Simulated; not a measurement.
**Magnetic state of Gd2CuO4 from several starts**

Wanted: the moments of Gd2CuO4 and the energy of each order that was tried.

Main program and level: unnamed code; PBEsol with U = 6 eV on Cu d and U = 6 eV on Gd f; plane-wave spin-polarised DFT, collinear, default PAW files, self-consistent single point.

Report form: the programs' logs are mostly left out.

**1. The starting structure**

It takes space group I4/mmm (No. 139, tetragonal). The conventional cell has a = 3.890 Å, b = 3.890 Å, c = 11.800 Å, α = 90.00°, β = 90.00°, γ = 90.00°. Nearest to Gd lie 8 O at 2.27 to 2.63 Å. Nearest to Cu lie 4 O at 1.95 Å. Nearest to O lie 4 Gd at 2.27 Å. Nearest to O lie 2 Cu at 1.95 Å and 4 Gd at 2.63 Å. Farther neighbours and most contacts between anions are not listed.

Structure file:

```cif
data_structure
_symmetry_space_group_name_H-M 'I4/mmm'
_symmetry_Int_Tables_number 139
_cell_length_a 3.8900
_cell_length_b 3.8900
_cell_length_c 11.8000
_cell_angle_alpha 90.000
_cell_angle_beta 90.000
_cell_angle_gamma 90.000
_cell_volume 178.56
loop_
_atom_site_label
_atom_site_type_symbol
_atom_site_symmetry_multiplicity
_atom_site_Wyckoff_symbol
_atom_site_fract_x
_atom_site_fract_y
_atom_site_fract_z
_atom_site_occupancy
Gd1 Gd 4 e 0.00000 0.00000 0.35000 1
Cu1 Cu 2 a 0.00000 0.00000 0.00000 1
O1 O 4 d 0.00000 0.50000 0.25000 1
O2 O 4 c 0.00000 0.50000 0.00000 1
```

**2. Start 1: ferro +++**

The first start has every moment pointing the same way.

Contents of input.yaml:

```yaml
crystal:
  lattice:
    - [-1.945, 1.945, 5.9]
    - [1.945, -1.945, 5.9]
    - [1.945, 1.945, -5.9]
  atoms:
    - { symbol: Gd, position: [0.35, 0.35, 0.0], spin: 7.0 }
    - { symbol: Gd, position: [0.65, 0.65, 0.0], spin: 7.0 }
    - { symbol: Cu, position: [0.0, 0.0, 0.0], spin: 1.0 }
    - { symbol: O, position: [0.75, 0.25, 0.5] }
    - { symbol: O, position: [0.25, 0.75, 0.5] }
    - { symbol: O, position: [0.5, 0.0, 0.5] }
    - { symbol: O, position: [0.0, 0.5, 0.5] }
magnetization:
  spin_polarized: true
kpoints:
  mp_grid: { grid: [10, 10, 10] }
hamiltonian:
  xc: pbesol
  hubbard:
    sites:
      - { species: Cu, l: d, u_eff: 6.0 }
      - { species: Gd, l: f, u_eff: 6.0 }
    projectors: ortho-atomic
scf:
  occupations: { method: fermi_dirac, width: 0.05 }
checkpoint:
  write: ground.run
  compress: false
  write_wavefunctions: false
  write_every: 100000
output:
  write_density: true
  write_potential: true
  elf: true
  volumetric_format: npy
```

The run is started by

```bash
dft run input.yaml --threads 8 --pin off --max-ram 15360MiB --backend cpu --events-out ev --progress --plain --runs-dir out
```

Elapsed: 17 s, on 8 threads of Arm Neoverse V2, shared host; peak memory 1.4 GiB.

Site moment by atom:

| atom | site moment (μB) |
| --- | --- |
| Gd1 | 6.84 |
| Gd2 | 6.84 |
| Cu3 | 0.00 |
| O4 | -0.03 |
| O5 | -0.03 |
| O6 | -0.02 |
| O7 | -0.02 |

The run ends ferromagnetic, with moments up to 6.84 μB; some typed moments fell under 0.15 μB.

Spin density in the ac plane of the conventional cell at fractional y = 0.000, with atoms of Gd and Cu and O within 0.2 Å of it.

Ten even steps from '0' (0 e/Å³) to '9' (13 e/Å³), each cell a mean:
```
00000000000000
00000000000000
00000000000000
00000000000000
00000000000000
00000000000000
00000000000000
53000000000014
95100000000027
11000000000001
00000000000000
00000000000000
00000000000000
00000000000000
42000000000013
95100000000037
31000000000002
00000000000000
00000000000000
00000000000000
00000000000000
00000000000000
00000000000000
00000000000000
```
Columns run along a (3.9 Å), rows up along c (11.8 Å), edges of the conventional cell, whose origin can differ from the input's. Atoms in or near the plane, at fractional coordinates: Gd at (0.00, 0.35), Gd at (0.00, 0.65), Cu at (0.00, 0.00), O at (0.50, 0.75), O at (0.50, 0.25), O at (0.50, 0.50), O at (0.50, 0.00).

Valence density in the ac plane of the conventional cell at fractional y = 0.000, with atoms of Gd and Cu and O within 0.2 Å of it. It is the smooth field of the valence electrons, not physical close to the nuclei.

Values in e/Å³, 24 rows by 14 columns, each cell a mean:
```
27 12  3  1  1  2  4  5  3  1  1  1  5 18
 1  1  0  0  0  0  1  1  1  0  0  0  1  1
 0  0  0  0  0  0  0  0  0  0  0  0  0  0
 0  0  0  0  0  0  0  0  0  0  0  0  0  0
 0  0  0  0  0  1  2  2  1  1  0  0  0  0
 0  0  0  0  1  3  5  6  4  2  1  0  0  0
 2  1  1  0  1  2  4  5  3  1  1  1  1  2
 9  7  3  1  0  1  1  1  1  0  1  2  5  8
12  9  4  1  0  0  0  0  0  0  1  2  6 11
 5  3  2  1  0  0  0  0  0  0  0  1  2  4
 0  0  0  0  0  1  1  2  1  1  0  0  0  0
 0  0  0  0  1  3  6  7  5  2  1  0  0  0
 0  0  0  0  1  2  4  5  3  1  0  0  0  0
 1  1  0  0  0  0  1  1  1  0  0  0  1  1
 8  6  3  1  0  0  0  0  0  0  0  1  4  7
13  9  5  1  0  0  0  0  0  0  1  2  6 11
 6  5  2  1  1  1  2  2  1  1  1  1  3  5
 1  1  0  0  1  3  5  6  4  2  1  0  0  1
 0  0  0  0  1  2  4  5  3  1  0  0  0  0
 0  0  0  0  0  0  1  1  1  0  0  0  0  0
 0  0  0  0  0  0  0  0  0  0  0  0  0  0
 0  0  0  0  0  0  0  0  0  0  0  0  0  0
 4  2  1  0  0  1  1  2  1  1  0  0  1  3
45 19  4  1  1  3  5  6  4  2  1  1  8 31
```
Columns run along a (3.9 Å), rows up along c (11.8 Å), edges of the conventional cell, whose origin can differ from the input's. Atoms in or near the plane, at fractional coordinates: Gd at (0.00, 0.35), Gd at (0.00, 0.65), Cu at (0.00, 0.00), O at (0.50, 0.75), O at (0.50, 0.25), O at (0.50, 0.50), O at (0.50, 0.00).

ELF in the ac plane of the conventional cell at fractional y = 0.000, with atoms of Gd and Cu and O within 0.2 Å of it. It is the smooth field of the valence electrons, not physical close to the nuclei.

Values, 24 rows by 14 columns, each cell a mean:
```
0.60 0.41 0.20 0.16 0.50 0.74 0.70 0.65 0.73 0.69 0.32 0.15 0.27 0.50
0.22 0.20 0.15 0.14 0.30 0.54 0.67 0.69 0.63 0.46 0.21 0.13 0.17 0.21
0.13 0.12 0.09 0.08 0.10 0.14 0.18 0.19 0.17 0.12 0.09 0.08 0.10 0.13
0.04 0.04 0.06 0.11 0.20 0.28 0.33 0.35 0.32 0.25 0.15 0.08 0.05 0.04
0.02 0.04 0.11 0.33 0.59 0.72 0.75 0.75 0.75 0.68 0.49 0.21 0.07 0.03
0.13 0.10 0.11 0.38 0.73 0.79 0.61 0.49 0.71 0.80 0.61 0.23 0.10 0.12
0.67 0.57 0.36 0.24 0.55 0.77 0.70 0.62 0.74 0.72 0.39 0.26 0.46 0.62
0.64 0.78 0.75 0.44 0.24 0.44 0.64 0.67 0.57 0.34 0.27 0.60 0.79 0.71
0.40 0.71 0.82 0.62 0.19 0.10 0.16 0.19 0.14 0.10 0.35 0.75 0.81 0.59
0.75 0.75 0.65 0.37 0.15 0.20 0.31 0.34 0.26 0.15 0.19 0.51 0.72 0.76
0.35 0.29 0.19 0.18 0.45 0.68 0.78 0.78 0.76 0.61 0.30 0.14 0.22 0.33
0.04 0.05 0.13 0.44 0.76 0.82 0.64 0.52 0.74 0.83 0.66 0.28 0.08 0.04
0.08 0.07 0.10 0.35 0.71 0.82 0.73 0.65 0.78 0.81 0.57 0.22 0.08 0.08
0.55 0.49 0.33 0.16 0.27 0.53 0.68 0.69 0.63 0.43 0.21 0.23 0.41 0.52
0.70 0.79 0.76 0.50 0.15 0.10 0.16 0.19 0.14 0.10 0.27 0.64 0.79 0.74
0.37 0.70 0.82 0.60 0.20 0.18 0.30 0.34 0.25 0.14 0.34 0.74 0.81 0.56
0.76 0.77 0.65 0.35 0.33 0.59 0.73 0.74 0.71 0.49 0.25 0.48 0.73 0.78
0.48 0.38 0.23 0.27 0.65 0.78 0.62 0.50 0.71 0.78 0.48 0.20 0.28 0.43
0.05 0.05 0.11 0.40 0.72 0.80 0.69 0.62 0.75 0.79 0.61 0.25 0.07 0.05
0.03 0.04 0.09 0.25 0.46 0.60 0.66 0.67 0.64 0.56 0.38 0.17 0.06 0.03
0.07 0.06 0.06 0.07 0.11 0.16 0.19 0.20 0.18 0.14 0.10 0.06 0.06 0.06
0.16 0.15 0.12 0.10 0.15 0.25 0.32 0.34 0.30 0.21 0.12 0.10 0.13 0.16
0.29 0.24 0.16 0.15 0.39 0.66 0.76 0.77 0.74 0.57 0.24 0.14 0.20 0.27
0.76 0.51 0.22 0.17 0.54 0.73 0.59 0.50 0.67 0.71 0.34 0.16 0.32 0.64
```
Columns run along a (3.9 Å), rows up along c (11.8 Å), edges of the conventional cell, whose origin can differ from the input's. Atoms in or near the plane, at fractional coordinates: Gd at (0.00, 0.35), Gd at (0.00, 0.65), Cu at (0.00, 0.00), O at (0.50, 0.75), O at (0.50, 0.25), O at (0.50, 0.50), O at (0.50, 0.00).

**3. Start 2: ferri ++−**

Opposed moments come next; the k mesh has the same density, so that energies compare.

To compare like with like, the orbital state of the lowest run so far is carried over.

Contents of input.yaml:

```yaml
crystal:
  lattice:
    - [-1.945, 1.945, 5.9]
    - [1.945, -1.945, 5.9]
    - [1.945, 1.945, -5.9]
  atoms:
    - { symbol: Gd, position: [0.35, 0.35, 0.0], spin: 7.0 }
    - { symbol: Gd, position: [0.65, 0.65, 0.0], spin: 7.0 }
    - { symbol: Cu, position: [0.0, 0.0, 0.0], spin: -1.0 }
    - { symbol: O, position: [0.75, 0.25, 0.5] }
    - { symbol: O, position: [0.25, 0.75, 0.5] }
    - { symbol: O, position: [0.5, 0.0, 0.5] }
    - { symbol: O, position: [0.0, 0.5, 0.5] }
magnetization:
  spin_polarized: true
kpoints:
  mp_grid: { grid: [10, 10, 10] }
hamiltonian:
  xc: pbesol
  hubbard:
    occupation_matrices:
      a0_more:
        matrix:
          - [0.998, 0.0, 0.0, 0.0, 0.0, 0.0, 0.0]
          - [0.0, 0.998, 0.0, 0.0, 0.0, 0.0, 0.0]
          - [0.0, 0.0, 0.998, 0.0, 0.0, 0.0, 0.0]
          - [0.0, 0.0, 0.0, 0.998, 0.0, 0.0, 0.0]
          - [0.0, 0.0, 0.0, 0.0, 0.998, 0.0, 0.0]
          - [0.0, 0.0, 0.0, 0.0, 0.0, 0.998, 0.0]
          - [0.0, 0.0, 0.0, 0.0, 0.0, 0.0, 0.998]
      a0_less:
        matrix:
          - [0.0066, 0.0, 0.0, 0.0, 0.0, 0.0, 0.0]
          - [0.0, 0.007, 0.0, 0.0, 0.0, 0.0002, 0.0]
          - [0.0, 0.0, 0.007, 0.0, 0.0, 0.0, -0.0002]
          - [0.0, 0.0, 0.0, 0.0228, 0.0, 0.0, 0.0]
          - [0.0, 0.0, 0.0, 0.0, 0.0053, 0.0, 0.0]
          - [0.0, 0.0002, 0.0, 0.0, 0.0, 0.0088, 0.0]
          - [0.0, 0.0, -0.0002, 0.0, 0.0, 0.0, 0.0088]
      a1_more:
        matrix:
          - [0.998, 0.0, 0.0, 0.0, 0.0, 0.0, 0.0]
          - [0.0, 0.998, 0.0, 0.0, 0.0, 0.0, 0.0]
          - [0.0, 0.0, 0.998, 0.0, 0.0, 0.0, 0.0]
          - [0.0, 0.0, 0.0, 0.998, 0.0, 0.0, 0.0]
          - [0.0, 0.0, 0.0, 0.0, 0.998, 0.0, 0.0]
          - [0.0, 0.0, 0.0, 0.0, 0.0, 0.998, 0.0]
          - [0.0, 0.0, 0.0, 0.0, 0.0, 0.0, 0.998]
      a1_less:
        matrix:
          - [0.0066, 0.0, 0.0, 0.0, 0.0, 0.0, 0.0]
          - [0.0, 0.007, 0.0, 0.0, 0.0, 0.0002, 0.0]
          - [0.0, 0.0, 0.007, 0.0, 0.0, 0.0, -0.0002]
          - [0.0, 0.0, 0.0, 0.0228, 0.0, 0.0, 0.0]
          - [0.0, 0.0, 0.0, 0.0, 0.0053, 0.0, 0.0]
          - [0.0, 0.0002, 0.0, 0.0, 0.0, 0.0088, 0.0]
          - [0.0, 0.0, -0.0002, 0.0, 0.0, 0.0, 0.0088]
      a2_more:
        matrix:
          - [0.9739, 0.0, 0.0, 0.0, 0.0]
          - [0.0, 0.9956, 0.0, 0.0, 0.0]
          - [0.0, 0.0, 0.9956, 0.0, 0.0]
          - [0.0, 0.0, 0.0, 0.81, 0.0]
          - [0.0, 0.0, 0.0, 0.0, 0.9967]
      a2_less:
        matrix:
          - [0.9737, 0.0, 0.0, 0.0, 0.0]
          - [0.0, 0.9956, 0.0, 0.0, 0.0]
          - [0.0, 0.0, 0.9956, 0.0, 0.0]
          - [0.0, 0.0, 0.0, 0.8092, 0.0]
          - [0.0, 0.0, 0.0, 0.0, 0.9967]
    sites:
      - { site: 0, l: f, u_eff: 6.0, starting_ns: [{ spin: up, occupation_matrix: a0_more }, { spin: down, occupation_matrix: a0_less }] }
      - { site: 1, l: f, u_eff: 6.0, starting_ns: [{ spin: up, occupation_matrix: a1_more }, { spin: down, occupation_matrix: a1_less }] }
      - { site: 2, l: d, u_eff: 6.0, starting_ns: [{ spin: up, occupation_matrix: a2_less }, { spin: down, occupation_matrix: a2_more }] }
    projectors: ortho-atomic
scf:
  occupations: { method: fermi_dirac, width: 0.05 }
  lower_state_search: "off"
checkpoint:
  write: ground.run
  compress: false
  write_wavefunctions: false
  write_every: 100000
```

Wall time 16 s (8 threads); peak memory 1.3 GiB.

Site moment by atom:

| atom | site moment (μB) |
| --- | --- |
| Gd1 | 6.84 |
| Gd2 | 6.84 |
| Cu3 | 0.00 |
| O4 | -0.03 |
| O5 | -0.03 |
| O6 | -0.02 |
| O7 | -0.02 |

The run ends ferromagnetic, with moments up to 6.84 μB; some typed moments fell under 0.15 μB.

**4. Run 3 (antiferro q=(1/2,1/2,1/2) +−+−+−)**

Wavevectors q are in fractions of the reciprocal vectors of the first cell as typed.

The shells start from the occupation matrices of the lowest run so far, in the hope that the orders share one orbital state.

The cell is doubled to 14 atoms to hold this order.

input.yaml: that of step 3 with these lines changed.

```diff
@@ -2,12 +2,19 @@
   lattice:
-    - [-1.945, 1.945, 5.9]
-    - [1.945, -1.945, 5.9]
-    - [1.945, 1.945, -5.9]
+    - [-3.89, 3.89, 11.8]
+    - [0.0, 0.0, 11.8]
+    - [0.0, 3.89, 0.0]
   atoms:
-    - { symbol: Gd, position: [0.35, 0.35, 0.0], spin: 7.0 }
-    - { symbol: Gd, position: [0.65, 0.65, 0.0], spin: 7.0 }
-    - { symbol: Cu, position: [0.0, 0.0, 0.0], spin: -1.0 }
-    - { symbol: O, position: [0.75, 0.25, 0.5] }
-    - { symbol: O, position: [0.25, 0.75, 0.5] }
+    - { symbol: Gd, position: [0.0, 0.35, 0.0], spin: 7.0 }
+    - { symbol: Gd, position: [0.5, 0.35, 0.0], spin: -7.0 }
+    - { symbol: Gd, position: [0.0, 0.65, 0.0], spin: 7.0 }
+    - { symbol: Gd, position: [0.5, 0.65, 0.0], spin: -7.0 }
+    - { symbol: Cu, position: [0.0, 0.0, 0.0], spin: 1.0 }
+    - { symbol: Cu, position: [0.5, 0.0, 0.0], spin: -1.0 }
+    - { symbol: O, position: [0.0, 0.25, 0.5] }
+    - { symbol: O, position: [0.5, 0.25, 0.5] }
+    - { symbol: O, position: [0.5, 0.75, 0.5] }
+    - { symbol: O, position: [0.0, 0.75, 0.5] }
+    - { symbol: O, position: [0.0, 0.0, 0.5] }
     - { symbol: O, position: [0.5, 0.0, 0.5] }
+    - { symbol: O, position: [0.5, 0.5, 0.5] }
     - { symbol: O, position: [0.0, 0.5, 0.5] }
@@ -16,3 +23,3 @@
 kpoints:
-  mp_grid: { grid: [10, 10, 10] }
+  mp_grid: { grid: [5, 10, 10] }
 hamiltonian:
@@ -73,4 +80,7 @@
       - { site: 0, l: f, u_eff: 6.0, starting_ns: [{ spin: up, occupation_matrix: a0_more }, { spin: down, occupation_matrix: a0_less }] }
-      - { site: 1, l: f, u_eff: 6.0, starting_ns: [{ spin: up, occupation_matrix: a1_more }, { spin: down, occupation_matrix: a1_less }] }
-      - { site: 2, l: d, u_eff: 6.0, starting_ns: [{ spin: up, occupation_matrix: a2_less }, { spin: down, occupation_matrix: a2_more }] }
+      - { site: 1, l: f, u_eff: 6.0, starting_ns: [{ spin: up, occupation_matrix: a0_less }, { spin: down, occupation_matrix: a0_more }] }
+      - { site: 2, l: f, u_eff: 6.0, starting_ns: [{ spin: up, occupation_matrix: a1_more }, { spin: down, occupation_matrix: a1_less }] }
+      - { site: 3, l: f, u_eff: 6.0, starting_ns: [{ spin: up, occupation_matrix: a1_less }, { spin: down, occupation_matrix: a1_more }] }
+      - { site: 4, l: d, u_eff: 6.0, starting_ns: [{ spin: up, occupation_matrix: a2_more }, { spin: down, occupation_matrix: a2_less }] }
+      - { site: 5, l: d, u_eff: 6.0, starting_ns: [{ spin: up, occupation_matrix: a2_less }, { spin: down, occupation_matrix: a2_more }] }
     projectors: ortho-atomic
```

It took 22 s on 8 threads; peak memory 2.8 GiB; 2.8 min of CPU time.

Site moment by atom:

| atom | site moment (μB) |
| --- | --- |
| Gd1 | 6.84 |
| Gd2 | -6.84 |
| Gd3 | 6.84 |
| Gd4 | -6.84 |
| Cu5 | 0.00 |
| Cu6 | 0.00 |
| O7 | 0.00 |
| O8 | 0.00 |
| O9 | 0.00 |
| O10 | 0.00 |
| O11 | 0.02 |
| O12 | -0.02 |
| O13 | 0.02 |
| O14 | -0.02 |

The run ends antiferromagnetic, with moments up to 6.84 μB; some typed moments fell under 0.15 μB, 0.570 meV an atom below the first run in free energy.

**5. Order 4, typed as antiferro q=(0,0,1/2) +−−++−**

A self-consistent run from these starting moments shows which magnetic state they lead to.

The shells start from the occupation matrices of the lowest run so far, in the hope that the orders share one orbital state.

This order needs a doubled cell of 14 atoms.

This run holds the same structure in another cell (a 13.019 → 6.510 Å, b 11.800 → 6.510 Å, c 3.890 → 13.019 Å, α 90.0 → 145.2°, β 72.6 → 145.2°, γ 25.0 → 50.0°).

Contents of input.yaml:

```yaml
crystal:
  lattice:
    - [-1.945, 1.945, 5.9]
    - [1.945, -1.945, 5.9]
    - [3.89, 3.89, -11.8]
  atoms:
    - { symbol: Gd, position: [0.35, 0.35, 0.0], spin: 7.0 }
    - { symbol: Gd, position: [0.35, 0.35, 0.5], spin: -7.0 }
    - { symbol: Gd, position: [0.65, 0.65, 0.0], spin: -7.0 }
    - { symbol: Gd, position: [0.65, 0.65, 0.5], spin: 7.0 }
    - { symbol: Cu, position: [0.0, 0.0, 0.0], spin: 1.0 }
    - { symbol: Cu, position: [0.0, 0.0, 0.5], spin: -1.0 }
    - { symbol: O, position: [0.75, 0.25, 0.25] }
    - { symbol: O, position: [0.75, 0.25, 0.75] }
    - { symbol: O, position: [0.25, 0.75, 0.25] }
    - { symbol: O, position: [0.25, 0.75, 0.75] }
    - { symbol: O, position: [0.5, 0.0, 0.25] }
    - { symbol: O, position: [0.5, 0.0, 0.75] }
    - { symbol: O, position: [0.0, 0.5, 0.25] }
    - { symbol: O, position: [0.0, 0.5, 0.75] }
magnetization:
  spin_polarized: true
kpoints:
  mp_grid: { grid: [10, 10, 5] }
hamiltonian:
  xc: pbesol
  hubbard:
    occupation_matrices:
      a0_more:
        matrix:
          - [0.998, 0.0, 0.0, 0.0, 0.0, 0.0, 0.0]
          - [0.0, 0.998, 0.0, 0.0, 0.0, 0.0, 0.0]
          - [0.0, 0.0, 0.998, 0.0, 0.0, 0.0, 0.0]
          - [0.0, 0.0, 0.0, 0.998, 0.0, 0.0, 0.0]
          - [0.0, 0.0, 0.0, 0.0, 0.998, 0.0, 0.0]
          - [0.0, 0.0, 0.0, 0.0, 0.0, 0.998, 0.0]
          - [0.0, 0.0, 0.0, 0.0, 0.0, 0.0, 0.998]
      a0_less:
        matrix:
          - [0.0066, 0.0, 0.0, 0.0, 0.0, 0.0, 0.0]
          - [0.0, 0.007, 0.0, 0.0, 0.0, 0.0002, 0.0]
          - [0.0, 0.0, 0.007, 0.0, 0.0, 0.0, -0.0002]
          - [0.0, 0.0, 0.0, 0.023, 0.0, 0.0, 0.0]
          - [0.0, 0.0, 0.0, 0.0, 0.0053, 0.0, 0.0]
          - [0.0, 0.0002, 0.0, 0.0, 0.0, 0.0089, 0.0]
          - [0.0, 0.0, -0.0002, 0.0, 0.0, 0.0, 0.0089]
      a1_more:
        matrix:
          - [0.998, 0.0, 0.0, 0.0, 0.0, 0.0, 0.0]
          - [0.0, 0.998, 0.0, 0.0, 0.0, 0.0, 0.0]
          - [0.0, 0.0, 0.998, 0.0, 0.0, 0.0, 0.0]
          - [0.0, 0.0, 0.0, 0.998, 0.0, 0.0, 0.0]
          - [0.0, 0.0, 0.0, 0.0, 0.998, 0.0, 0.0]
          - [0.0, 0.0, 0.0, 0.0, 0.0, 0.998, 0.0]
          - [0.0, 0.0, 0.0, 0.0, 0.0, 0.0, 0.998]
      a1_less:
        matrix:
          - [0.0066, 0.0, 0.0, 0.0, 0.0, 0.0, 0.0]
          - [0.0, 0.007, 0.0, 0.0, 0.0, 0.0002, 0.0]
          - [0.0, 0.0, 0.007, 0.0, 0.0, 0.0, -0.0002]
          - [0.0, 0.0, 0.0, 0.023, 0.0, 0.0, 0.0]
          - [0.0, 0.0, 0.0, 0.0, 0.0053, 0.0, 0.0]
          - [0.0, 0.0002, 0.0, 0.0, 0.0, 0.0089, 0.0]
          - [0.0, 0.0, -0.0002, 0.0, 0.0, 0.0, 0.0089]
      a2_more:
        matrix:
          - [0.9738, 0.0, 0.0, 0.0, 0.0]
          - [0.0, 0.9956, 0.0, 0.0, 0.0]
          - [0.0, 0.0, 0.9956, 0.0, 0.0]
          - [0.0, 0.0, 0.0, 0.8097, 0.0]
          - [0.0, 0.0, 0.0, 0.0, 0.9967]
      a2_less:
        matrix:
          - [0.9739, 0.0, 0.0, 0.0, 0.0]
          - [0.0, 0.9956, 0.0, 0.0, 0.0]
          - [0.0, 0.0, 0.9956, 0.0, 0.0]
          - [0.0, 0.0, 0.0, 0.8087, 0.0]
          - [0.0, 0.0, 0.0, 0.0, 0.9967]
    sites:
      - { site: 0, l: f, u_eff: 6.0, starting_ns: [{ spin: up, occupation_matrix: a0_more }, { spin: down, occupation_matrix: a0_less }] }
      - { site: 1, l: f, u_eff: 6.0, starting_ns: [{ spin: up, occupation_matrix: a0_less }, { spin: down, occupation_matrix: a0_more }] }
      - { site: 2, l: f, u_eff: 6.0, starting_ns: [{ spin: up, occupation_matrix: a1_less }, { spin: down, occupation_matrix: a1_more }] }
      - { site: 3, l: f, u_eff: 6.0, starting_ns: [{ spin: up, occupation_matrix: a1_more }, { spin: down, occupation_matrix: a1_less }] }
      - { site: 4, l: d, u_eff: 6.0, starting_ns: [{ spin: up, occupation_matrix: a2_more }, { spin: down, occupation_matrix: a2_less }] }
      - { site: 5, l: d, u_eff: 6.0, starting_ns: [{ spin: up, occupation_matrix: a2_less }, { spin: down, occupation_matrix: a2_more }] }
    projectors: ortho-atomic
scf:
  occupations: { method: fermi_dirac, width: 0.05 }
  lower_state_search: "off"
checkpoint:
  write: ground.run
  compress: false
  write_wavefunctions: false
  write_every: 100000
```

It took 58 s on 8 threads; peak memory 3.2 GiB; 7.5 min of CPU time.

The program warns that the typed orbital occupations were not kept in this run.

The run ends antiferromagnetic, with moments up to 6.84 μB, 9.52 meV an atom below the first run in free energy.

(Part 1 of 2 ends here.)

[Logs and program files are shortened in this print: banners, set-up blocks, solver, clock and traceback lines can be left out without a mark of their own.]

[Logs are printed without paths, hosts, clocks, repeated set-up lines and the standing remarks that a program may print on its own settings, such as how far it seeks lower states.]

[Hosts, paths, dates, database ids (printed as entryN), source tags and the programs' standing remarks are cut or masked in the printed files.]

[Where a cell is said to come from a database of computed structures, the database is the Materials Project.]
